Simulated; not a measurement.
# S_O (+1) in a 80-atom cell of In2O3 (R-3c), part 2 of 2

How does the lattice of In2O3 (R-3c) respond to S_O at charge +1, and which states lie at the filling edge? The model is a cell of 80 host atoms with 1 O taken out and 1 S put in.

Plane-wave PAW DFT, r2SCAN; relaxation and single points of a defect supercell at fixed charge in a uniform background.

So far: The starting structure; Geometry, r2SCAN.

## 3. Single point

Level of this step: plane-wave PAW DFT, r2SCAN; single point of a charged defect supercell on the structure relaxed with r2SCAN; PAW set soft_1.

The relaxed structure is kept and the sampling changed to a 2×2×2 shifted mesh. This run also reports how far each state near the gap is spread, and the spin density at the nuclei.

The sampling is now a 2×2×2 shifted mesh.

File qp1_M1.point/input.yaml:

```yaml
crystal:
  checkpoint: "../qp1_M1.relax.run"
  host: checkpoint
total_charge: 1
basis:
  ecutwfc: 500
  xc_grid: 2
hamiltonian:
  xc: r2scan
  pseudopotentials: { kind: paw, paw: { folder: soft_1 } }
kpoints:
  mp_grid: { grid: [2, 2, 2], shift: [0.5, 0.5, 0.5] }
magnetization:
  spin_polarized: true
  initial_magnetization: 1
  spin_locking: { lock_magnetization: hard }
scf:
  occupations: { method: fermi_dirac, width: 0.01 }
  max_iter: 100
output:
  forces: true
  eigenvalues: true
  charged_corrections:
    epsilon: [5.22, 5.22, 4.98]
    static_epsilon: [12.14, 12.14, 15.15]
    defect_position: [0.523294, 0.375, 0.726706]
  eigenstates: { localisation: true }
  populations: true
  efg: {}
  band_densities: [{ bands: [v1, v1] }, { bands: [c1, c1] }]
  write_density: true
  write_potential: true
  volumetric_format: npy
checkpoint:
  read: "../qp1_M1.relax.run"
  write: "../qp1_M1.point.run"
  compress: false
  write_wavefunctions: false
  write_every: 100000
```

On the command line:

```console
> dft run input.yaml --threads 8 --pin off --max-ram 15073MiB --backend cpu --events-out ev --progress --plain --runs-dir out
```

Numbers of over 12 decimals in the logs are rounded to 6 here.

Log:

```text
[...]
crystal.checkpoint: the structure is that of <dir>, a `relax` run, at its step 12: its result, under r2scan at a charge of 1 e; 80 atoms read, 0 with a starting moment; crystal.structure_sha256 for this input is
In: output.efg is read without spin–orbit coupling, which moves field gradients at and beside such atoms by some per cent and up to a factor of two; PAW files take it under magnetization.noncollinear and magnetization.spin_orbit
[...]
Crystal: 80 atoms, lattice volume = 1020.616 Å³
Basis set: ecut = 500 eV, 25859 PW (Γ), exchange–correlation on 180×180×180 points (8 copies of the dense FFT grid, shifted against one another)
Bands: 432, of which v1, the nominal top of the filled ones, is band 352 counted from 1 (351 counted from 0)
Symmetry: 1 space group operations
[...]
k-points: 4 of 8 (time reversal used)
[...]
Stability of the state it starts from, as read at its close in the collinear treatment: not read, because the mixer in use, unlike msr1, does not test its closes by its own steps (another_mixer); its run was given moments
Starting moments: Σ|m| = 1 μB on 80 of 80 sites; this step starts from the density that it was given
[...]
SCF iter  11: F=-207239.052286 eV  HF=-207239.052286 eV  |F-HF|=6.40e-10  |Δ(HF+E_count)|=   1.53e-8  Δρ=9.76e-7 (↑9.33e-7 ↓9.76e-7)  dr2=2.12e-8  dr2_τ=2.51e-10  dr2_m=4.27e-10  M=1.000 μB ∫|m|=1.193 μB  ethr=1.35e-11  ⟨swp⟩=8.0  Hψ=18756  notcnv=0
SCF 1 converged in 11 iterations: F = -207239.052286 eV  dr2 = 2.12e-8
[...]
this state was not tested for a lower state beside it, because the mixer in use, unlike msr1, does not test its closes by its own steps (another_mixer; see scf.mixing.algorithm and scf.lower_state_search)
SCF converged after 11 iterations
Magnetization: 1.0000 μB (352.0000 up, 351.0000 down)
Absolute magnetization: 1.1965 μB (∫|ρ↑−ρ↓|, with the PAW one-centre terms)
[...]
Per-site moments (μB) at R_I (Å): [(1.0097452354274706e-5, 0.874031), (-0.000561427, 0.875837), (0.000622522, 0.868135), [... 77 left out ...]
Free energy (F): -207239.052286 eV
[...]
Internal energy: -207239.052286 eV  (E = F + TS)
E sigma→0 (E₀):  -207239.052286 eV
Fermi energy:    9.028743 (↑ 9.836058, ↓ 9.028743) eV
[...]
--- Forces (eV/Å), atoms counted from 1 ---
  atom   1  In    -0.00169970     0.00016179    -0.00776683
  atom   2  In     0.00811509     0.00613983    -0.00366502
  [... 3 atoms left out ...]
  atom   6  O     -0.01578191     0.01261977    -0.00074821
  [... 4 atoms left out ...]
  atom  11  In    -0.01196688    -0.03783989     0.01299892
  atom  12  In    -0.01308624    -0.02679625    -0.01477374
  [... 5 atoms left out ...]
  atom  18  O      0.00055089     0.02114680     0.01438075
  [... 18 atoms left out ...]
  atom  37  O      0.02469198     0.00435256    -0.00569962
  atom  38  O      0.01596903     0.02160049    -0.00036470
  [... 14 atoms left out ...]
  atom  53  In     0.01924032     0.01128346    -0.01433885
  [... 1 atom left out ...]
  atom  55  S     -0.00918699     0.00705263     0.01573596
  [... 4 atoms left out ...]
  atom  60  O      0.00725085    -0.00690538    -0.00902863
  [... 13 atoms left out ...]
  atom  74  In     0.00014197     0.02663462    -0.00502798
  [... 6 atoms left out ...]
  max |Σ_I F_I| component: 9.33e-4 eV/Å
--- PAW observables at the nuclei: V_zz in 10²¹ V/m², potentials from the cell's mean, atoms counted from 1 ---
  [... 10 lines on atoms farther from the defect left out ...]
  atom   6  O  V_zz =    -3.941655   η = 0.7763   by run symmetry: allowed
            electrostatic potential = -627.558335 V   contact ρ = 2156.686232 e/Å³   contact ρ_s (e/Å³): all electrons +0.020820, valence +0.063959
  [... 8 lines on atoms farther from the defect left out ...]
  atom  11  In V_zz =    -8.615558   η = 0.9890   by run symmetry: allowed
[...]
atom  12  In V_zz =    +6.770634   η = 0.6036   by run symmetry: allowed
[...]
atom  18  O  V_zz =    -4.333852   η = 0.4118   by run symmetry: allowed
[...]
atom  37  O  V_zz =    -3.347712   η = 0.9749   by run symmetry: allowed
[...]
atom  38  O  V_zz =    -5.179454   η = 0.5862   by run symmetry: allowed
[...]
atom  53  In V_zz =    +8.142750   η = 0.7106   by run symmetry: allowed
[...]
atom  55  S  V_zz =   +16.289046   η = 0.2715   by run symmetry: allowed
[...]
atom  60  O  V_zz =    -4.445217   η = 0.6868   by run symmetry: allowed
[...]
atom  74  In V_zz =    +6.908301   η = 0.7737   by run symmetry: allowed
[...]
F Makov-Payne    = n/a  (the rows are of the electrons' constant alone; dft place-levels tells what screens the charge)
[...]
--- Band table (eV; the first three rows and the last of 8) ---
[...]
[... further k-points left out ...]
--- Löwdin populations: 80 sites ---
  site symbol       q [e]    m [muB]
     0     In     11.7296    -0.0007
     1     In     11.7350    -0.0075
  [... 3 atoms left out ...]
     5      O      6.7759     0.0264
  [... 4 atoms left out ...]
    10     In     11.8127    -0.0081
    11     In     11.8061    -0.0054
  [... 5 atoms left out ...]
    17      O      6.7807     0.0127
  [... 18 atoms left out ...]
    36      O      6.7756     0.0271
    37      O      6.7704     0.0505
  [... 14 atoms left out ...]
    52     In     11.8552    -0.0123
  [... 1 atom left out ...]
    54      S      6.0344     0.5087
  [... 4 atoms left out ...]
    59      O      6.7636     0.0633
  [... 13 atoms left out ...]
    73     In     11.8547    -0.0091
  [... 6 atoms left out ...]
  spilling = 0.003695 (of n_electrons = 703.000000)
--- Band densities, each state counted as filled ---
  window                                       electrons  max residual (eV)  cut levels
  bands: [v1, v1]                    1.000000 + 1.000000             3.9e-4           0
  bands: [c1, c1]                    1.000000 + 1.000000             1.1e-4           0
```

Elapsed: 4.7 min, on 8 threads of AMD EPYC 7R32 (Zen 2), shared host; peak memory 11 GiB.

Reading the cycles: dr2 is the Hartree energy of the density residual (eV), the measure of convergence; HF is the Harris–Foulkes estimate of the energy, which meets the free energy F at convergence.

Under r2SCAN at a 2×2×2 shifted mesh the largest force component on this structure is 0.04 eV/Å.

From eigenstates.tsv, first k-point; energies on the run's zero. The participation number counts the atoms that a state is spread over, of 80; bands count from 0.

```tsv
spin	band	energy (eV)	occupation	participation	largest share on	share
down	345	8.536	1.00	39.2	O38	0.06
down	346	8.567	1.00	43.4	O36	0.04
down	347	8.580	1.00	35.9	O49	0.06
down	348	8.587	1.00	40.0	O30	0.04
down	349	8.722	1.00	18.0	S55	0.18
down	350	8.834	1.00	10.8	S55	0.26
down	351	9.233	0.00	5.0	S55	0.41
down	352	10.951	0.00	79.5	S55	0.02
down	353	12.759	0.00	79.4	O79	0.01
down	354	13.974	0.00	67.0	In11	0.04
down	355	14.025	0.00	72.5	O40	0.02
up	346	8.549	1.00	43.3	O47	0.04
up	347	8.558	1.00	37.3	O35	0.06
up	348	8.571	1.00	38.5	O49	0.06
up	349	8.575	1.00	39.7	S55	0.07
up	350	8.656	1.00	22.9	S55	0.14
up	351	8.739	1.00	13.5	S55	0.23
up	352	10.930	0.00	79.5	In33	0.01
up	353	12.734	0.00	79.4	O79	0.01
up	354	13.960	0.00	66.8	In11	0.03
up	355	14.012	0.00	72.7	O40	0.02
up	356	14.044	0.00	76.1	In41	0.02
```

Under r2SCAN at the first k-point of a 2×2×2 shifted mesh, the highest filled state is spin down, spread over 11 of 80 atoms, and the lowest empty one, 0.40 eV above it, is spin down, spread over 5 of 80 atoms.

Löwdin populations of the atoms near the centre, and their excess over far atoms of the same element, which can also hold differences between inequivalent host sites (the log counts sites from 0):

```tsv
atom	distance from the centre (Å)	electrons	excess
S55	0.26	6.034	-
In12	2.37	11.806	0.076
In11	2.44	11.813	0.082
In74	2.48	11.855	0.124
In53	2.49	11.855	0.125
O6	2.82	6.776	-0.004
O37	2.84	6.776	-0.004
O38	2.95	6.770	-0.010
```

The largest moments in the atoms' spheres: S55 0.34, O50 0.19, O60 0.06, O38 0.05, O19 0.04, O6 0.02 μB.

Contact couplings A = (2/3) μ0 ge μB gN μN ρs / (2S h), for each element's most abundant magnetic isotope:

```tsv
atom	isotope	distance from the centre (Å)	contact spin density (e/Å³)	A (MHz)
In12	115In	2.37	-1.50	-219.5
In53	115In	2.49	-0.626	-91.4
In11	115In	2.44	-0.453	-66.1
In74	115In	2.48	-0.437	-63.9
In41	115In	4.19	-0.343	-50.1
In54	115In	4.49	-0.306	-44.7
In2	115In	3.82	-0.300	-43.8
S55	33S	0.26	0.808	41.1
In43	115In	5.34	-0.216	-31.6
O50	17O	3.10	0.310	-27.9
```

Spin density in the bc plane at fractional x = 0.523, through the centre, with atoms of O and In and S within 0.45 Å of it.

Ten even steps from '0' (-0.01 e/Å³) to '9' (0.23 e/Å³), each cell a mean:
```
000000000000000000000000000000000
000000000000000000000000000000000
000000000000000000000000000000000
000000000011000000000000000000000
000000000024431000000000000000000
000000000004994100010000000000000
000000000121366200000000000000000
000000000138831000000000000000000
000000000014894000000000000000000
000000000000133100000000000000000
000000000000000000000000000000000
000000000000000000000000000000000
000000000000000000000000000000000
000000000000000000000000000000000
000000000000000000000000000000000
000000000000000000000000000000000
000000000000000000000000000000000
000000000000000000000000000000000
000000000000000000000000000000000
000000000000000000000000000000000
000000000000000000000000000000000
000000000000000000000000000000000
000000000000000000000000000000000
000000000000000000000000000000000
```
Columns run along b (11.6 Å), rows up along c (11.6 Å). Atoms in or near the plane, at fractional coordinates: O at (0.13, 0.27), O at (0.12, 0.77), O at (0.62, 0.28), O at (0.63, 0.77), In at (0.07, 0.07), O at (0.37, 0.23), In at (0.07, 0.57), S at (0.38, 0.70), In at (0.57, 0.07), O at (0.88, 0.23), O at (0.87, 0.73).

Valence density in the bc plane at fractional x = 0.523, through the centre, with atoms of O and In and S within 0.45 Å of it. It is the smooth field of the valence electrons, not physical close to the nuclei.

Values in e/Å³, 13 rows by 16 columns, each cell a mean:
```
0.0 0.1 0.2 0.1 0.2 0.5 0.4 0.1 0.0 0.1 0.1 0.1 0.2 0.5 0.4 0.1
0.2 0.1 0.1 0.1 0.1 0.2 0.4 0.2 0.2 0.1 0.1 0.1 0.1 0.3 0.6 0.3
0.6 1.9 0.6 0.1 0.3 0.6 0.4 0.2 0.5 1.8 0.8 0.1 0.4 1.6 0.8 0.2
0.3 1.6 1.5 0.2 0.4 0.9 0.7 0.5 0.2 1.4 1.7 0.3 0.3 3.3 4.6 0.6
1.5 1.9 0.4 0.1 0.1 0.4 0.8 0.9 0.4 0.9 0.5 0.2 0.1 0.2 0.9 0.6
1.1 4.3 1.6 0.2 0.2 0.2 0.2 0.2 0.3 2.2 2.8 0.4 0.2 0.2 0.1 0.1
0.1 0.4 0.5 0.2 0.3 0.4 0.2 0.0 0.0 0.2 0.9 0.4 0.3 0.5 0.2 0.0
0.1 0.0 0.1 0.1 0.1 0.4 0.6 0.2 0.1 0.0 0.1 0.1 0.1 0.3 0.5 0.2
0.3 0.5 0.2 0.1 0.2 0.4 0.4 0.3 0.4 0.7 0.2 0.1 0.2 0.4 0.4 0.3
0.3 2.0 1.7 0.2 0.4 3.3 2.8 0.3 0.4 2.3 1.7 0.2 0.4 3.1 2.9 0.3
0.4 0.7 0.9 0.3 0.1 1.2 3.3 0.8 0.6 0.7 0.7 0.2 0.1 1.2 3.4 0.9
1.5 4.0 1.1 0.1 0.1 0.1 0.2 0.2 1.6 4.3 1.1 0.1 0.1 0.1 0.2 0.3
0.2 1.8 1.5 0.2 0.3 0.3 0.1 0.0 0.2 1.6 1.3 0.2 0.3 0.3 0.1 0.0
```
Columns run along b (11.6 Å), rows up along c (11.6 Å). Atoms in or near the plane, at fractional coordinates: O at (0.13, 0.27), O at (0.12, 0.77), O at (0.62, 0.28), O at (0.63, 0.77), In at (0.07, 0.07), O at (0.37, 0.23), In at (0.07, 0.57), S at (0.38, 0.70), In at (0.57, 0.07), O at (0.88, 0.23), O at (0.87, 0.73).

Electrostatic potential energy in the bc plane at fractional x = 0.523, through the centre, with atoms of O and In and S within 0.45 Å of it. With pseudopotentials it is smooth inside the atoms' cores, unlike the true potential.

Values in eV, 13 rows by 16 columns, each cell a mean:
```
 14  12   9  11  11   6   4  11  14  13  10  11  11   3   3  11
 13  15  14  14  13   8  -1   5  13  15  14  14  13   6  -6   4
  9  -6   9  13   9  -1   4   9  11  -5   7  12  12  -2   5   9
  9  -4  -2  13   7 -22 -21   2  11  -1  -5  11  11 -13 -21   7
-14 -13   6  14  13   2 -16  -6   3  -7   3  12  13  13   5   7
 -7 -24 -14  10  14  14  12  11   6 -18 -21   2  13  14  15  12
 12   3  -1   9  11   8  10  13  13   6  -7   0  10   9  11  13
 13  14  13  13  12   2  -6   7  14  14  13  12  11   5  -3   7
 11  12  13  13  14  10   2   4  11   9  13  13  14  11   3   3
 11 -10  -5  11  10 -16  -9  10  11 -13  -4  11  11 -15  -9  10
  0   2   4  12  12   3 -14   4  -2   0   7  12  12   3 -15   4
-13 -24  -6  12  14  14  14  11 -13 -24  -7  12  14  14  14  11
  6 -13 -14   8  12  12  14  13   7 -11 -12   8  12  12  14  14
```
Columns run along b (11.6 Å; values clipped at the 3rd and 97th percentile), rows up along c (11.6 Å). Atoms in or near the plane, at fractional coordinates: O at (0.13, 0.27), O at (0.12, 0.77), O at (0.62, 0.28), O at (0.63, 0.77), In at (0.07, 0.07), O at (0.37, 0.23), In at (0.07, 0.57), S at (0.38, 0.70), In at (0.57, 0.07), O at (0.88, 0.23), O at (0.87, 0.73).

From the caveats of place-levels on the r2SCAN run of this state at a 2×2×2 shifted mesh, each cut to its opening words:

- charge +1 (1 μB): its displacements don't fall off away from the defect: farther atoms stand 0.032 Å off the host's places
- charge +1 (1 μB): flagged: stability check not made

## 4. Summary of results

| Item | Value |
| --- | --- |
| charge | +1 |
| total moment | 1.00 μB, locked in the input |
| energy gained in the first finished relaxation of this state as set up | 3.88 eV, from the randomly displaced start |
| largest displacement from the ideal sites | 0.36 Å |
| neighbours of S55 | In 2.38, In 2.39, In 2.52, In 2.62, O 2.87, O 2.99, O 3.01, O 3.04, O 3.05 Å |
| correction by place-levels, image charge and alignment (r2SCAN) | 0.27 eV |
| move of S55 off its site | 0.26 Å |
| highest filled state at the first k-point | spin down, spread over 11 of 80 atoms |
| lowest empty state at the first k-point | 0.40 eV above it, spin down, spread over 5 of 80 atoms |
| largest moment in an atom's sphere | 0.34 μB on S55 |
| largest contact hyperfine coupling | -219 MHz (115In, In12) |

At charge +1 the cell relaxes by 3.88 eV from its start (a figure that depends in part on that start) in its first finished relaxation; after the last one (r2SCAN) atoms stand up to 0.36 Å from the ideal sites; at the first k-point the highest filled state is spread over 11 of 80 atoms and the lowest empty one lies 0.40 eV above it. place-levels (r2SCAN) holds charge +1 at 1 μB, and puts (+1/0) at 0.31 eV above the valence top, with a gap of 1.80 eV. The energy fell by 3.879 eV from the randomly displaced start; against the sites as typed, In74 ends farthest off, by 0.36 Å, once the mean shift is taken out. Against a neutral run at the same places, place-levels reads the difference in charge as narrow (1.46 Å where it is widest against the cell, wide from 1.57 Å); the carrier so read can be that of either run. Limits: r2SCAN makes the gap too small and tends to spread out bound carriers; spin–orbit coupling, which can matter with heavy atoms, is left out.

[Logs are printed without paths, hosts, clocks, repeated set-up lines and the standing remarks that a program may print on its own settings, such as how far it seeks lower states.]

[Hosts, paths, dates, database ids (printed as entryN), source tags and the programs' standing remarks are cut or masked in the printed files.]

[A defect's name tells the site on which it was built; relaxed atoms can leave that site.]

[For some hosts the program warned that the k-mesh of the response run may be too coarse for force constants and the static dielectric constant; such warnings are not shown here.]
